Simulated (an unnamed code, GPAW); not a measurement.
# WS2: second-harmonic generation and kin

How strongly does WS2 double the frequency of light? The cell is first relaxed with the unnamed code.

Main program and level: GPAW 26.7.0; DFT, RPBE, plane-wave PAW (GPAW data sets), scalar-relativistic, independent-particle second-harmonic generation.

### Step 1. The structure

The cell holds 3 atoms: 1 W and 2 S. Its edges and angles: a = 3.180 Å, b = 3.180 Å, c = 30.050 Å, α = 90.0°, β = 90.0°, γ = 120.0°. It derives from WS2. One layer cut from layered WS2. Vacuum lies along c. The height across the vacuum is the one that the program set for its solve, not the one typed.

### Step 2. Relaxation

Spectra hang on bond lengths, so the cell is first brought to its minimum.

This step: DFT, RPBE, plane-wave PAW, default files, scalar-relativistic, relaxation (unnamed code).

Input file input.yaml:

```yaml
crystal:
  lattice:
    - [3.18, 0.0, 0.0]
    - [-1.59, 2.75396078, 0.0]
    - [0.0, 0.0, 19.125]
  atoms:
    - { symbol: W, position: [0.0, 0.0, 0.5] }
    - { symbol: S, position: [0.33333333, 0.66666667, 0.41830065] }
    - { symbol: S, position: [0.33333333, 0.66666667, 0.58169935] }
  periodic: [true, true, false]
kpoints:
  mp_grid: { grid: [8, 8, 1] }
scf:
  occupations: { method: fermi_dirac, width: 0.05 }
hamiltonian:
  xc: rpbe
output:
  forces: true
  stress: true
relax:
  f_tol: 0.02
  max_steps: 50
  cell: {}
```

The run is started by

```console
dft run input.yaml --threads 1 --pin off --max-ram 4096MiB --backend cpu --events-out ev --progress --plain --runs-dir out
```

Numbers of over 12 decimals in the logs are rounded to 6 here.

Log:

```text
[...]
F+E_penalty+E_count = -12211.07061554 eV   max|allowed force component| = 2.094e-3 eV/Å   (the final SCF, on the basis selected at the relaxed cell)
  cell:  # Å, volume = 268.0892 Å³
    - [3.209609, 0.0, 0.0]
    - [-1.604804, 2.779603, 0.0]
    - [0.0, 0.0, 30.050000275]
  atoms:
    - { symbol: W, position: [4.1119371588776395e-18, 5.3455182651819e-17, 0.318220] }
    - { symbol: S, position: [0.333333, 0.666667, 0.265871] }
    - { symbol: S, position: [0.333333, 0.666667, 0.370568] }
[key lines of the parts left out:]
SCF converged after 6 iterations
Free energy (F): -12211.070616 eV
Fermi energy:    -4.674501 eV
P = ½ c Tr σ = 0.0322 N/m
```

Run time: 19 s. Hardware: 1 thread of Arm Neoverse V2, shared host; peak memory 0.41 GiB.

With the open boundary the program solves in a cell lengthened to 30.1 Å along the normal; volumes below are of that cell.

Relaxation path:

```
step  energy less that of the first step (eV)  largest force component (eV/Å)  volume (Å³)
   1                                   0.0000                          0.4096       263.17
   2                                  -0.0162                          0.0968       268.81
   3                                  -0.0168                          0.0153       268.49
   4                                  -0.0168                          0.0020       268.09
  5*                                  -0.0170                          0.0021       268.09
```

Relaxation steps marked * repeat the geometry before them on a plane-wave basis chosen anew for their cell, so energy and pressure can jump there.

The run keeps the 12 symmetry operations that it works with, so distortions that break them were not tested.

```
cell as run  before  after  change
      a (Å)   3.180  3.210  +0.9 %
      b (Å)   3.180  3.210  +0.9 %
```

The atoms that moved most (Å, along periodic axes as changes of fractional coordinates times the final cell, across vacuum about the mean position):

```
atom     dx     dy      dz  length
  S2  0.000  0.000  -0.011   0.011
  S3  0.000  0.000   0.011   0.011
```

Final coordinates:

```cif
data_structure
_symmetry_space_group_name_H-M 'P 1'
_symmetry_Int_Tables_number 1
_cell_length_a 3.2096
_cell_length_b 3.2096
_cell_length_c 30.0500
_cell_angle_alpha 90.000
_cell_angle_beta 90.000
_cell_angle_gamma 120.000
_cell_volume 268.09
loop_
_atom_site_label
_atom_site_type_symbol
_atom_site_fract_x
_atom_site_fract_y
_atom_site_fract_z
_atom_site_occupancy
W1 W 0.00000 0.00000 0.31822 1
S2 S 0.33333 0.66667 0.26587 1
S3 S 0.33333 0.66667 0.37057 1
```

The relaxation ends with a largest force component of 0.0021 eV/Å.

### Step 3. Ground state

First the ground state: is it a metal or has it a gap?

This step: DFT, RPBE, plane-wave PAW (GPAW data sets), scalar-relativistic, ground state (GPAW 26.7.0).

The cell differs from the one that the last finished run ended in (c 30.050 → 19.125 Å).

Input file gs.py:

```python
from ase import Atoms
from ase.dft.bandgap import bandgap
from gpaw import GPAW, PW, FermiDirac

atoms = Atoms(['W', 'S', 'S'],
              cell=[[3.20960895, 0.00000000, 0.00000000],
                    [-1.60480448, 2.77960289, 0.00000000],
                    [0.00000000, 0.00000000, 19.12500000]],
              scaled_positions=[[0.00000000, 0.00000000, 0.50000000],
                                [0.33333333, 0.66666667, 0.41774783],
                                [0.33333333, 0.66666667, 0.58225217]],
              pbc=[True, True, False])
atoms.calc = GPAW(mode=PW(450), xc='RPBE', kpts={'size': (8, 8, 1), 'gamma': True},
                  occupations=FermiDirac(0.05), maxiter=150, txt='gs.txt')
print('energy (eV)', atoms.get_potential_energy())
print('Fermi level (eV)', atoms.calc.get_fermi_level())
print('valence electrons', atoms.calc.get_number_of_electrons())
print('gap (eV)', bandgap(atoms.calc, output=None)[0])
print('direct gap (eV)', bandgap(atoms.calc, direct=True, output=None)[0])
atoms.calc.write('gs.gpw')
```

The run is started by

```console
OMP_NUM_THREADS=1 python gs.py
```

Log:

```text
__  _  _
 | _ |_)|_||  |
 |__||  | ||/\| - 26.7.0

Versions:
  Python: 3.12.14
  ASE:    3.29.0
  Numpy:  2.5.5
  Scipy:  1.18.1
  Libxc:  7.0.0

Input parameters:
  mode=PW(ecut=450.000000),
  kpts=MonkhorstPack(size=(8, 8, 1), gamma=True),
  maxiter=150,
  occupations=Occupations(name='fermi-dirac', width=0.05, fixmagmom=False),
  xc=XC(name='RPBE')

Diagonalizing LCAO Hamiltonian
Converting LCAO to pw mode

[...]
|         18 |         3.955 |     0.000 |
|         19 |         4.168 |     0.000 |

Gap: 1.995 eV
Transition (v -> c):
  (s=0, k=0, n=12, [0.00, 0.00, 0.00]) -> (s=0, k=13, n=13, [0.38, 0.25, 0.00])
Direct/indirect transitions are different
Direct gap: 2.178 eV
Transition at: (s=0, k=13, n=12, [0.38, 0.25, 0.00])
vacuum-level: 4.351  # V

--- standard output ---
energy (eV) -21.060331
Fermi level (eV) -0.312837
valence electrons 26.0
gap (eV) 1.995116
direct gap (eV) 2.178359
[key lines of the parts left out:]
Converged in 15 steps
Free energy:     -21.060331
dipole moment: (-9.381507, -8.365257, 0.000022)  # |e|*Ang
```

This step gave:

- energy: -21.06 eV
- Fermi energy: -0.3128 eV
- gap on the k-mesh: 1.995 eV
- direct gap on the mesh: 2.178 eV
- electrons: 26

There is a gap, 2.00 eV on this mesh (points off the mesh can give less).

### Step 4. Momentum matrix elements

Second-order sums need momentum matrix elements between all pairs of bands on a mesh that isn't folded by the point group.

This step: DFT, RPBE, plane-wave PAW (GPAW data sets), scalar-relativistic, bands at fixed density, momentum matrix elements (GPAW 26.7.0).

Input file nlo.py:

```python
from ase.dft.bandgap import bandgap
from gpaw import GPAW, FermiDirac
from gpaw.nlopt.matrixel import make_nlodata

calc = GPAW('gs.gpw').fixed_density(kpts={'size': (24, 24, 1), 'gamma': True}, nbands=32, convergence={'bands': 26},
                                    occupations=FermiDirac(0.001), symmetry={'point_group': False, 'time_reversal': True}, txt='nlo.txt')
print('gap (eV)', bandgap(calc, output=None)[0])
print('direct gap (eV)', bandgap(calc, direct=True, output=None)[0])
print('top band over the Fermi level (eV)', min(calc.get_eigenvalues(kpt=k)[25] for k in range(len(calc.get_ibz_k_points()))) - calc.get_fermi_level())
calc.write('nlo.gpw', mode='all')
make_nlodata('nlo.gpw', ni=1, nf=26).write('mml.npz')
```

The run is started by

```console
OMP_NUM_THREADS=1 python nlo.py
```

Log:

```text
Diagonalizing LCAO Hamiltonian
Converting LCAO to pw mode
convergence criteria:
- Maximum integral of absolute [eigenst]ate change: 4e-08 eV^2 / valence electron
maximum number of iterations: 150

SCF iterations
|iter     |      energy | eigst |  dens |
|iter:   1||             | +2.14 |       |
|iter:   2||             | +0.92 |       |
|iter:   3||             | -0.27 |       |
[...]
|iter:   9||             | -6.14 |       |
|iter:  10||             | -6.80 |       |
|iter:  11||             | -7.40c|       |
SCF steps: 11
  __  _  _
 | _ |_)|_||  |
[...]
Python: 3.12.14
  ASE:    3.29.0
  Numpy:  2.5.5
  Scipy:  1.18.1
  Libxc:  7.0.0

Input parameters:
  mode=PW(ecut=450.000000),
  convergence={'bands': 26},
  gpts=array([16, 16, 96]),
  kpts=MonkhorstPack(size=(24, 24, 1), gamma=True),
  maxiter=150,
  nbands=32,
  occupations=Occupations(name='fermi-dirac', width=0.001, fixmagmom=False),
  parallel={},
  symmetry=Symmetry(point_group=False),
  xc=XC(name='RPBE')

--- standard output ---
gap (eV) 1.733824
direct gap (eV) 1.739588
top band over the Fermi level (eV) 9.440039
Calculating momentum matrix elements for spin channel 0.
```

This step gave:

* direct gap on the mesh: 1.740 eV

### Step 5. Second-harmonic generation

χ(2) couples two photons to one and vanishes in a crystal with a centre of inversion.

This step: DFT, RPBE, plane-wave PAW (GPAW data sets), scalar-relativistic, independent-particle second-harmonic generation (GPAW 26.7.0).

Input file shg.py:

```python
import numpy as np
from gpaw.mpi import world
from gpaw.nlopt.basic import NLOData
from gpaw.nlopt.shg import get_shg

nlodata = NLOData.load('mml.npz', comm=world)
w = np.linspace(0.05, 6, 121)
for pol in ['xxy']:
    x = get_shg(nlodata, freqs=w, eta=0.1, pol=pol, eshift=0.5, gauge='lg', out_name=f'shg_{pol}.npy')
    np.savetxt(f'shg_{pol}.txt', np.c_[w, x[1].real * 1e12, x[1].imag * 1e12], fmt='%.5g', header='eV, Re and Im chi(2) in pm/V')
```

The run is started by

```console
OMP_NUM_THREADS=1 python shg.py
```

Log:

```text

--- standard output ---
Calculating SHG spectrum (in 1 cores).
Calculation in the lg gauge for element xxy.
```

Read-outs, printed or worked out from the files:

- largest chi(2) component at low energy: 64.14 nm pm/V
- largest chi(2) at a resonance: 378.4 nm pm/V

Table of |χ(2)(−2ω;ω,ω)|, xxy by pump photon energy:

```
pump photon energy (eV)  |χ(2)(−2ω;ω,ω)|, xxy (nm pm/V)
                    0.2                            65.8
                    0.4                            71.8
                    0.6                            83.9
                    0.8                             108
                    1.0                             163
                    1.2                             228
                    1.4                             212
                    1.6                             366
                    1.8                             286
                    2.0                             160
                    2.2                             316
                    2.4                             366
                    2.6                             277
                    2.8                             244
                    3.0                             251
                    3.2                             290
                    3.4                             338
                    3.6                             276
                    3.8                             227
                    4.0                             219
                    4.2                             163
                    4.4                             152
                    4.6                             156
                    4.8                            83.1
                    5.0                             131
                    5.2                            79.4
                    5.4                            75.9
                    5.6                            35.0
                    5.8                            17.5
                    6.0                            33.8
```

### Step 6. Outcome

```
largest chi(2) component at low energy (second-harmonic generation, xxy, scissors 0.5 eV) : 64.1 nm pm/V
```

**Reading.** The largest component at low energy is 64.1 nm pm/V with a scissors shift of 0.5 eV; the highest resonance of the components run reaches 378 nm pm/V on the program's fine grid, a height that hangs on mesh and broadening. Heights and fine structure depend on the k-mesh and the broadening typed. These are independent-particle sums without local fields or excitons; the scissors shift is typed, and χ(2) falls as the gap grows. The scripts print values over the cell's volume; the tables give them times the cell height, 1.91 nm. Spin-orbit coupling is left out although heavy atoms are present. Besides steps told in other documents, this task had 2 runs with a known fault of program or setting; those not told in a step above aren't shown.

[Machine, clock and banner lines and Python warnings are left out of the logs.]

[Logs are printed without paths, hosts, clocks, repeated set-up lines and the standing remarks that a program may print on its own settings, such as how far it seeks lower states.]

[Hosts, paths, dates, database ids (printed as entryN), source tags and the programs' standing remarks are cut or masked in the printed files.]
